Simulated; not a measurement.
**PbSe (Clausthalite): optical spectrum from first principles**

Aim: the dielectric function of PbSe (Clausthalite), and the optical constants that follow from it.

Program: an electronic-structure code. Level of theory: DFT, PBE, plane-wave PAW, default files, scalar-relativistic, independent-particle optical response without local fields. Results are calculated unless marked as measured.

Experimental background.

“Multiple valence bands convergence and strong phonon scattering lead to high thermoelectric performance in p-type PbSe” (2022, pmc:9296461) reports for PbSe, cubic rock salt, by infrared diffuse reflectance (undoped, melt-grown polycrystalline PbSe, 300 K): band gap (optical gap from Kubelka-Munk analysis) about 0.24 eV [optical gap from Kubelka-Munk diffuse reflectance of a polycrystalline sample …].

### 1. The structure

It takes space group Fm-3m (No. 225, cubic). The conventional cell has a = 6.121 Å, b = 6.121 Å, c = 6.121 Å, α = 90.00°, β = 90.00°, γ = 90.00°. Pb has 6 Se at 3.06 Å nearest. Nearest to Se lie 6 Pb at 3.06 Å. Farther neighbours and most contacts between anions are not listed.

### 2. Ground state and bands

The self-consistent density comes first; it also tells whether there is a gap, which decides the occupations and the need for a Drude term.

This step: DFT, PBE, plane-wave PAW, default files, scalar-relativistic, ground state.

The input, input.yaml:

```yaml
crystal:
  lattice:
    - [0.0, 3.06065, 3.06065]
    - [3.06065, 0.0, 3.06065]
    - [3.06065, 3.06065, 0.0]
  atoms:
    - { symbol: Pb, position: [0.0, 0.0, 0.0] }
    - { symbol: Se, position: [0.5, 0.5, 0.5] }
kpoints:
  mp_grid: { grid: [6, 6, 6] }
  band_path:
    path:
      - [[0.0, 0.0, 0.0], [0.5, 0.0, 0.5], [0.5, 0.25, 0.75], [0.375, 0.375, 0.75], [0.0, 0.0, 0.0], [0.5, 0.5, 0.5], [0.625, 0.25, 0.625], [0.5, 0.25, 0.75], [0.5, 0.5, 0.5], [0.375, 0.375, 0.75]]
      - [[0.625, 0.25, 0.625], [0.5, 0.0, 0.5]]
    npoints: 6
scf:
  occupations: { method: fermi_dirac, width: 0.05 }
  n_extra_bands: 6
hamiltonian:
  xc: pbe
  pseudopotentials: { kind: paw }
output:
  forces: true
  stress: true
  populations: true
  write_bands: true
  write_density: true
  write_potential: true
  elf: true
  volumetric_format: npy
```

On the command line:

```bash
$ dft run input.yaml --threads 4 --pin off --max-ram 8192MiB --backend cpu --events-out ev --progress --plain --runs-dir out
```

Numbers of over 12 decimals in the logs are rounded to 6 here.

Output:

```text
scf.n_extra_bands = 6 over 15 filled bands (N_el = 30.0): the run solves 21 bands
Engine: dft, aarch64-unknown-linux-gnu
Pseudopotentials: kind: paw
Pseudopotential: Pb, paw, valence charge 14, recommended cutoff 420 eV (normal), Pb.paw
Pseudopotential: Se, paw, valence charge 16, recommended cutoff 420 eV (normal), Se.paw
Functional definition: PBE
  parameter kappa = 0.804
  parameter beta = 0.066725
  exchange = pbe_x(kappa = kappa, mu = beta*pi^2/3)
  correlation = pbe_c(beta = beta)
Crystal: 2 atoms, lattice volume = 57.342 Å³
Basis set: ecut = 420 eV, 1139 PW (Γ), exchange–correlation on 60×60×60 points (8 copies of the dense FFT grid, shifted against one another)
Bands: 21, of which v1, the nominal top of the filled ones, is band 15 counted from 1 (14 counted from 0)
Symmetry: 48 space group operations
Space group: Fm-3m (ITA 225), of the structure as read, at distance tolerance 3.9e-5 Å
k-points: 16 of 216
Non-local potential: Pb, projectors of the file, l = 0: 2, l = 1: 2, l = 2: 2, l = 3: 2
Non-local potential: Se, projectors of the file, l = 0: 2, l = 1: 2, l = 2: 3, l = 3: 1
PAW form: soft (Blöchl's): semilocal exchange-correlation on the pseudo side does not see the compensation charge
PAW one-centre angular grid: Pb, 590 points (default); XC on 64 Gauss nodes
PAW one-centre angular grid: Se, 590 points (default); XC on 64 Gauss nodes
Initial density: superposition of atomic densities (neutral atoms: chi_scale 0, normalization atom), corrected by the library's trained network
Initial wavefunctions: pseudopotential atomic-orbital guess
Functional: x = pbe(κ = 0.804, μ = 0.219515), c = pbe(β = 0.066725)
SCF iter   1: F=—  HF=-17376.607150 eV  |F-HF|=—  |Δ(HF+E_count)|=         —  Δρ=5.32e-4  dr2=1.64e-4  ethr=1.77e-3  ⟨swp⟩=6.3  Hψ=1666  notcnv=0  defer=1
preconditioner: auto → none  [insulator: Δε(μ)=0.288 eV  Ē_g=17.144 eV  σ=0.050 eV  W_gap=0.89  n_scr=14 (ndim 8)  ℏωp=21.9 eV  f_vac=0.019  D(μ)=0.07/eV (n_scr^D=0)  ε∞_Penn≈2.6]
SCF iter   2: F=—  HF=-17376.606183 eV  |F-HF|=—  |Δ(HF+E_count)|=   9.67e-4  Δρ=3.84e-4  dr2=5.77e-5  ethr=5.46e-7  ⟨swp⟩=2.4  Hψ=718  notcnv=0  defer=4
SCF iter   3: F=—  HF=-17376.606178 eV  |F-HF|=—  |Δ(HF+E_count)|=   5.12e-6  Δρ=2.04e-4  dr2=1.18e-5  ethr=1.92e-7  ⟨swp⟩=2.1  Hψ=439  notcnv=0  defer=4
SCF iter   4: F=—  HF=-17376.606198 eV  |F-HF|=—  |Δ(HF+E_count)|=   2.00e-5  Δρ=5.18e-5  dr2=1.95e-6  ethr=3.92e-8  ⟨swp⟩=2.0  Hψ=550  notcnv=0  defer=4
SCF iter   5: F=—  HF=-17376.606198 eV  |F-HF|=—  |Δ(HF+E_count)|=   2.77e-7  Δρ=3.45e-5  dr2=8.95e-7  ethr=6.49e-9  ⟨swp⟩=2.1  Hψ=385  notcnv=0  defer=4
SCF iter   6: F=—  HF=-17376.606197 eV  |F-HF|=—  |Δ(HF+E_count)|=   3.84e-7  Δρ=1.58e-5  dr2=1.84e-7  ethr=2.98e-9  ⟨swp⟩=2.0  Hψ=411  notcnv=0  defer=4
SCF iter   7: F=-17376.606197 eV  HF=-17376.606197 eV  |F-HF|=4.74e-8  |Δ(HF+E_count)|=   9.00e-8  Δρ=7.36e-6  dr2=3.92e-8  ethr=3.33e-10  ⟨swp⟩=11.1  Hψ=2106  notcnv=0
SCF 1 converged in 7 iterations: F = -17376.606197 eV  dr2 = 3.92e-8
  greatest PAW one-centre occupation: 1.000 electrons in one spin orbital (limit 2), on the Se atom at site 1 (counted from 0), in its partial waves of l = 2
NSCF: frozen V_eff on 62 k-points
SCF converged after 7 iterations
Free energy (F): -17376.606197 eV
Harris-Foulkes:  -17376.606197 eV  (|F-HF|=4.74e-8)
Internal energy: -17376.605427 eV  (E = F + TS)
E sigma→0 (E₀):  -17376.605812 eV
Entropy (-TS):   -0.000771 eV (-0.385 meV/atom)
Fermi energy:    9.175156 eV
--- Per-component energies (eV) ---
  E_band       = -425.203452
  E_kinetic    = 406.243156
  E_local      = -3527.422126  (includes V_loc(G=0)·N_el)
  E_nonlocal   = -245.928278
  E_hartree    = 1642.731474
  E_xc         = -325.827515
  E_vxc        = -231.542543  (∫ρ·V_xc dr)
  E_paw        = -12314.694376  (= ΣΔE_a)
  E_vpaw       = -112.005079  (= ΣTr[D̂ρ^β])
  E_aug_tail   = -0.000502  (compensation charges beyond the density's cutoff)
  E_ewald      = -3011.707258
  E_smearing   = -0.000771  (= −TS)
  E_closure    = -0.000000  (closes the sum)
  Σ components = -17376.606197   (vs F -17376.606197, Δ=0.00e0)
--- Forces (eV/Å), atoms counted from 1 ---
  atom   1  Pb    -0.00000000     0.00000000     0.00000000
  atom   2  Se     0.00000000    -0.00000000     0.00000000
  max |Σ_I F_I| component: 1.31e-30 eV/Å
--- Stress (GPa, compression-positive) ---
        2.367378      -0.000000       0.000000
       -0.000000       2.367378       0.000000
       -0.000000       0.000000       2.367378
  P = ⅓ Tr σ = 2.3674 GPa (23.674 kbar)
--- Band table (eV; the first three rows and the last of 16) ---
  k-point 0: bands = [... 11 lower, 2.7316, 7.1445, 7.1445, 7.1445, 13.7410, 13.7410, 13.7410, 15.5499, ... 2 higher]
  k-point 1: bands = [... 11 lower, 2.0733, 7.2173, 7.2173, 7.5978, 12.1609, 12.6900, 12.6900, 15.3517, ... 2 higher]
  k-point 2: bands = [... 11 lower, 0.8659, 7.4138, 7.4138, 8.3560, 10.3722, 11.3102, 11.3102, 16.1180, ... 2 higher]
  k-point 15: bands = [... 11 lower, 1.1593, 4.3983, 5.2494, 7.3916, 11.9834, 13.4044, 14.5154, 15.5841, ... 2 higher]
--- Löwdin populations: 2 sites ---
  site symbol       q [e]
     0     Pb     13.5623
     1     Se     16.3833
  spilling = 0.001816 (of n_electrons = 30.000000)
```

Elapsed: 1.6 s, on 4 threads of Arm Neoverse V1, shared host; peak memory 0.33 GiB.

Numbers from this step:

```
free energy                  : -17376.6062 eV
Fermi energy                 : 9.175 eV
gap by band count            : 0.2878 eV
electrons                    : 30
symmetry operations          : 48
pressure                     : 2.367 GPa
volume                       : 57.34 Å³
gap on the path              : 0.2878 eV
least direct gap on the path : 0.2878 eV
```

There is a gap, 0.29 eV on the path, so no carriers' term is needed. The cell is left with a pressure of 2.4 GPa, as it stands unrelaxed at this level.

The electronic bands at the labelled points (eV, zero at the Fermi level; v1 is the highest filled band, c1 the lowest empty one):

```csv
point,v4,v3,v2,v1,c1,c2,c3,c4
Γ,-6.44,-2.03,-2.03,-2.03,4.57,4.57,4.57,6.38
halfway,-7.51,-2.75,-2.75,-1.78,2.25,4.40,4.61,4.61
X,-7.52,-5.13,-3.38,-3.38,3.55,5.46,5.46,5.90
halfway,-7.87,-4.93,-3.71,-2.39,3.68,3.97,5.57,5.99
W,-8.15,-4.38,-4.38,-0.94,1.74,4.80,4.80,7.58
halfway,-8.16,-4.64,-3.77,-1.55,2.37,4.31,5.16,6.43
K,-8.18,-4.73,-2.88,-2.54,3.24,3.87,5.29,5.68
halfway,-7.94,-3.04,-1.53,-0.58,1.11,2.03,4.05,7.01
Γ,-6.44,-2.03,-2.03,-2.03,4.57,4.57,4.57,6.38
halfway,-7.71,-1.87,-1.87,-1.20,2.02,2.77,2.77,6.38
L,-8.94,-1.62,-1.62,-0.14,0.14,1.55,1.55,8.40
halfway,-8.69,-3.33,-2.18,-1.51,1.67,2.46,3.75,7.31
U,-8.18,-4.73,-2.88,-2.54,3.24,3.87,5.29,5.68
halfway,-8.16,-4.64,-3.77,-1.55,2.37,4.31,5.16,6.43
W,-8.15,-4.38,-4.38,-0.94,1.74,4.80,4.80,7.58
halfway,-8.61,-3.40,-3.02,-0.97,1.25,3.28,3.96,7.47
L,-8.94,-1.62,-1.62,-0.14,0.14,1.55,1.55,8.40
halfway,-8.69,-3.33,-2.18,-1.51,1.67,2.46,3.75,7.31
K,-8.18,-4.73,-2.88,-2.54,3.24,3.87,5.29,5.68
jump to U,-8.18,-4.73,-2.88,-2.54,3.24,3.87,5.29,5.68
halfway,-7.74,-5.03,-3.25,-3.14,3.70,4.95,5.18,5.73
X,-7.52,-5.13,-3.38,-3.38,3.55,5.46,5.46,5.90
```

The electronic bands as a text plot (rows in eV, shown from -8.1 to 6.1 only):

```
    5.8 | +      +++    ++                     ++            + ++
    5.3 |  ++ +++++ ++ +++                    ++++           ++++
    4.7 |+++++     + ++   +     +++          +   ++++       +  +
    4.1 |     ++    +  +++ +++++++ +           ++   ++       ++
    3.5 | +     ++++     +      ++  ++      + ++     +     + ++++
    2.9 |           +   + +    +    +++    + ++ +     +   + +
    2.3 |    +       + +  ++++++      ++  ++++   +    ++ ++++
    1.7 |  ++         +                 +++ +     +++  +++ +
    1.1 |                  ++++        +   +         ++   +
    0.5 |                               + +            + +
   -0.1 |                                +              +
   -0.7 |  **              ****        ** *       ****** *
   -1.3 |            ***     ***    ***    **    *        **
   -1.9 |**  *      *     ***  ***************  *      ******
   -2.5 |  ***          ***    *           * ***      *   * ***
   -3.1 |     *** **    **   **             *  *     *     * ****
   -3.7 |        ****  *   **                *  *   **      *
   -4.3 |            **   *                   *  ***
   -4.9 |       ****** ***                     **            ****
   -5.5 |
   -6.1 |
   -6.7 |**                     ****
   -7.3 |  ***   *             *    **                          *
   -7.8 |     *** ****       **       *                       **
         Γ       X    W  K        Γ      L     U  W     L   K|U X
```

ELF in the ac plane of the conventional cell at fractional y = 0.000, with atoms of Pb and Se within 0.2 Å of it. It is the smooth field of the valence electrons, not physical close to the nuclei.

Ten even steps from '_' (0.01) to '@' (0.78), each cell a mean:
```
__::++--==%%@@##==++@@@@++--==--__
--====----##@@@@%%@@@@%%==::==++--
====--::::++%%@@@@@@%%**--..::====
--::::..__::==++****++--..__..::--
**++==::__..::::----::..__..--==++
@@@@%%==..::--========::..--**%%@@
@@@@@@##----====--==++==::++%%@@@@
==##@@%%----==::__..====--**@@@@++
::##@@%%----==..____--==--**@@%%==
**@@@@##----++--..::====::++@@@@##
@@@@@@**::::==++======--::==%%@@@@
%%%%**--....::--------::..::++##%%
==--::..__..::--------..____::--==
----::....--**##%%%%##==::..::----
======::::**@@@@@@@@@@%%==::--==++
..--==----%%@@@@####@@@@++::====::
__..==--==%%@@**::==@@@@**--==--__
```

Valence density in the ac plane of the conventional cell at fractional y = 0.000, with atoms of Pb and Se within 0.2 Å of it. It is the smooth field of the valence electrons, not physical close to the nuclei.

Values in e/Å³, 9 rows by 16 columns, each cell a mean:
```
 5  3  1  0  0  0  1  8 12  3  1  0  0  0  2  4
 1  0  0  0  0  0  0  0  0  0  0  0  0  0  0  1
 0  0  0  0  0  0  0  0  0  0  0  0  0  0  0  0
 5  2  0  0  0  0  1  3  3  2  1  0  0  0  1  4
26  6  1  0  0  1  3  7  8  4  1  0  0  1  2 17
 2  1  0  0  0  0  1  2  2  1  0  0  0  0  1  2
 0  0  0  0  0  0  0  0  0  0  0  0  0  0  0  0
 1  1  0  0  0  0  0  1  1  1  0  0  0  0  0  1
 7  4  1  0  0  0  2 13 21  5  1  0  0  1  2  6
```

(Part 1 of 2 ends here.)

[Logs are printed without paths, hosts, clocks, repeated set-up lines and the standing remarks that a program may print on its own settings, such as how far it seeks lower states.]

[Hosts, paths, dates, database ids (printed as entryN), source tags and the programs' standing remarks are cut or masked in the printed files.]
